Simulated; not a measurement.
# V_N in Si3N4 (P6_3/m), charge +1

One charge state (+1) of a vacancy in Si3N4 (P6_3/m), run in a cell of 392 host atoms with 1 N taken out.

Program: an electronic-structure code. Level of theory: plane-wave PAW DFT, PBEsol; relaxation and single points of a defect supercell at fixed charge in a uniform background. Results are calculated unless marked as measured.

Most raw output is cut from this account.

## 1. The starting structure

The cell holds 391 atoms: 168 Si and 223 N. Its edges and angles: a = 15.249 Å, b = 15.249 Å, c = 20.372 Å, α = 90.0°, β = 90.0°, γ = 120.0°. It derives from Si3N4 (space group P6_3/m). Nearest the centre at fractional (0.650, 0.485, 0.464): Si239 at 1.74 Å, Si225 at 1.74 Å, Si337 at 1.74 Å, N343 at 2.78 Å, N51 at 2.82 Å, N37 at 2.82 Å, N347 at 2.82 Å, N333 at 2.82 Å. The cell carries charge +1.

Known beforehand: the electronic dielectric constant, (4.29, 4.29, 4.37), and the static one, (8.29, 8.29, 8.25), computed on the host (DFPT, PBEsol).

The cell's shortest repeat is 15.2 Å.

## 2. Relaxation, PBEsol

Random displacements of about 0.04 Å break the site symmetry at the start, so that the relaxation can reach a distorted minimum if there is one. Forces are taken at the zone centre alone. The cell holds 1 electron fewer than the neutral one, with a uniform background that keeps it neutral on the whole.

qp1.relax/input.yaml reads:

```yaml
crystal:
  lattice:
    - [7.62445581, 0.0, 0.0]
    - [-3.81222791, 6.60297242, 0.0]
    - [0.0, 0.0, 2.91025635]
  atoms:
    - { symbol: Si, position: [0.232446, 0.826056, 0.75] }
    - { symbol: Si, position: [0.40639, 0.232446, 0.25] }
    - { symbol: Si, position: [0.826056, 0.59361, 0.25] }
    - { symbol: Si, position: [0.173944, 0.40639, 0.75] }
    - { symbol: Si, position: [0.59361, 0.767554, 0.75] }
    - { symbol: Si, position: [0.767554, 0.173944, 0.25] }
    - { symbol: "N", position: [0.333333, 0.666667, 0.75] }
    - { symbol: "N", position: [0.666667, 0.333333, 0.25] }
    - { symbol: "N", position: [0.970384, 0.669991, 0.75] }
    - { symbol: "N", position: [0.300393, 0.970384, 0.25] }
    - { symbol: "N", position: [0.669991, 0.699607, 0.25] }
    - { symbol: "N", position: [0.330009, 0.300393, 0.75] }
    - { symbol: "N", position: [0.029616, 0.330009, 0.25] }
    - { symbol: "N", position: [0.699607, 0.029616, 0.75] }
  supercell: [2, 2, 7]
  defects: [{ vacancy: 247 }]
total_charge: 1
basis:
  ecutwfc: 420
  xc_grid: 2
hamiltonian:
  xc: pbesol
  pseudopotentials: { kind: paw, paw: { folder: soft_1 }, xc_functional: pbe }
kpoints:
  mp_grid: { grid: [1, 1, 1] }
scf:
  occupations: { method: fixed }
  max_iter: 60
output:
  forces: true
  charged_corrections:
    epsilon: [4.29, 4.29, 4.37]
    static_epsilon: [8.29, 8.29, 8.25]
    defect_position: [0.650197, 0.485192, 0.464286]
relax:
  f_tol: 0.02
  max_steps: 60
  random_displacement: { amplitude: 0.04, seed: 8120 }
checkpoint:
  write: "../qp1.relax.run"
  compress: false
  write_wavefunctions: true
  write_every: 100000
```

Launch:

```bash
$ dft run input.yaml --threads 32 --pin off --max-ram 84787MiB --backend cuda --events-out ev --progress --plain --runs-dir out --max-vram 78GiB
```

The job ended after 21 s (1 × NVIDIA GB200 with 32 threads of Arm Neoverse V2, shared host; peak memory 3.6 GiB).

Step by step:

```csv
step,energy less that of the first step (eV),largest force component (eV/Å)
1,0.0000,2.6608
2,-6.3602,1.5591
3,-9.8775,0.1508
4,-9.8689,0.3569
5,-9.8894,0.0679
6,-9.8855,0.0901
7,-9.8933,0.0281
8,-9.8936,0.0074
```

Relaxation steps 4, 6 were tried and not accepted.

The atoms that moved most (Å, from the sites as typed, ahead of the random displacement):

```csv
atom,dx,dy,dz,length
Si337,-0.002,0.092,0.000,0.092
N347,-0.018,-0.047,-0.009,0.052
N333,-0.018,-0.047,0.009,0.051
N51,-0.009,0.044,-0.022,0.050
N37,-0.009,0.044,0.022,0.050
N346,-0.012,-0.043,0.000,0.045
Si341,0.032,-0.010,0.000,0.033
Si325,-0.030,-0.009,0.000,0.031
```

The largest force component ends at 0.0074 eV/Å, within the tolerance of 0.02 eV/Å. The energy fell by 9.89 eV, counted from the randomly displaced start.

The atoms nearest to the centre after the run:

```csv
atom,distance (Å)
Si225,1.725
Si239,1.727
Si337,1.831
N343,2.763
N51,2.779
N37,2.779
N347,2.780
N333,2.781
N231,2.836
N245,2.836
```

## 3. Single point on the relaxed structure

qp1.gamma/input.yaml reads:

```yaml
crystal:
  checkpoint: "../qp1.relax.run"
  host: checkpoint
total_charge: 1
basis:
  ecutwfc: 420
  xc_grid: 2
hamiltonian:
  xc: pbesol
  pseudopotentials: { kind: paw, paw: { folder: soft_1 }, xc_functional: pbe }
kpoints:
  mp_grid: { grid: [1, 1, 1] }
scf:
  occupations: { method: fixed }
  max_iter: 60
output:
  forces: true
  charged_corrections:
    epsilon: [4.29, 4.29, 4.37]
    static_epsilon: [8.29, 8.29, 8.25]
    defect_position: [0.650197, 0.485192, 0.464286]
  eigenvalues: true
checkpoint:
  read: "../qp1.relax.run"
  write: "../qp1.gamma.run"
  compress: false
  write_wavefunctions: false
  write_every: 100000
```

Run time: 3.5 s. Hardware: 1 × NVIDIA GB200 with 32 threads; peak memory 2.7 GiB.

## 4. Single point

The energy is taken again at one point at (¼, ¼, ¼), on the same structure. This run also reports how far each state near the gap is spread.

The sampling is now one point at (¼, ¼, ¼).

qp1.quarter/input.yaml, as its differences from qp1.gamma/input.yaml of step 3:

```diff
@@ -11,3 +11,3 @@
 kpoints:
-  mp_grid: { grid: [1, 1, 1] }
+  mp_grid: { grid: [1, 1, 1], shift: [0.25, 0.25, 0.25] }
 scf:
@@ -22,5 +22,6 @@
   eigenvalues: true
+  eigenstates: { localisation: true }
 checkpoint:
   read: "../qp1.relax.run"
-  write: "../qp1.gamma.run"
+  write: "../qp1.quarter.run"
   compress: false
```

The job ended after 11 s (1 × NVIDIA GB200 with 32 threads; peak memory 3.6 GiB; 2.5 min of CPU time).

Under PBEsol at one point at (¼, ¼, ¼) the largest force component on this structure is 0.01 eV/Å.

States next to the filling edge at the first k-point, on the run's own zero (eigenstates.tsv). The participation number counts the atoms that a state is spread over, of 391; bands count from 0.

```csv
spin,band,energy (eV),occupation,participation,largest share on,share
both,887,7.846,2.00,172.6,N148,0.02
both,888,7.850,2.00,67.3,N189,0.04
both,889,7.872,2.00,70.6,N204,0.04
both,890,7.888,2.00,60.8,N120,0.04
both,891,7.946,2.00,128.3,N194,0.02
both,892,7.960,2.00,100.1,N91,0.03
both,893,10.330,0.00,7.0,Si239,0.26
both,894,10.378,0.00,7.1,Si337,0.31
both,895,12.190,0.00,23.8,Si337,0.12
both,896,12.509,0.00,327.8,Si341,0.01
both,897,12.622,0.00,299.0,Si339,0.01
```

Under PBEsol at one point at (¼, ¼, ¼), the highest filled state is spread over 100 of 391 atoms, and the lowest empty one, 2.37 eV above it, is spread over 7 of 391 atoms.

From the caveats of place-levels on the PBEsol run of this state at one point at (¼, ¼, ¼), each cut to its opening words:

- charge +1: how wide its charge is, is not read beside other atoms or cores, and a band state would take no correction

## 5. Summary of results

```
charge                                                                 : +1
total moment                                                           : none, the run has no spin polarisation
energy gained in the first finished relaxation of this state as set up : 9.89 eV, from the randomly displaced start
largest displacement from the ideal sites                              : 0.09 Å
atoms nearest to the centre                                            : Si 1.73, Si 1.73, Si 1.83, N 2.76, N 2.78, N 2.78, N 2.78, N 2.78, N 2.84, N 2.84 Å
correction by place-levels, image charge and alignment (PBEsol)        : 0.12 eV
highest filled state at the first k-point                              : spread over 100 of 391 atoms
lowest empty state at the first k-point                                : 2.37 eV above it, spread over 7 of 391 atoms
```

At charge +1 the cell relaxes by 9.89 eV from its start (a figure that depends in part on that start) in its first finished relaxation; after the last one (PBEsol) atoms stand up to 0.09 Å from the ideal sites; at the first k-point the highest filled state is spread over 100 of 391 atoms and the lowest empty one lies 2.37 eV above it. place-levels (PBEsol) holds charge +1 at 0 μB, and puts (+1/0) at 1.62 eV above the valence top, with a gap of 4.19 eV. The energy fell by 9.894 eV from the randomly displaced start; against the sites as typed, Si337 ends farthest off, by 0.09 Å. Limits: one k-point off the zone centre stands for the whole zone; PBEsol makes the gap too small and tends to spread out bound carriers.

[Logs are printed without paths, hosts, clocks, repeated set-up lines and the standing remarks that a program may print on its own settings, such as how far it seeks lower states.]

[Hosts, paths, dates, database ids (printed as entryN), source tags and the programs' standing remarks are cut or masked in the printed files.]

[A defect's name tells the site on which it was built; relaxed atoms can leave that site.]

[For some hosts the program warned that the k-mesh of the response run may be too coarse for force constants and the static dielectric constant; such warnings are not shown here.]
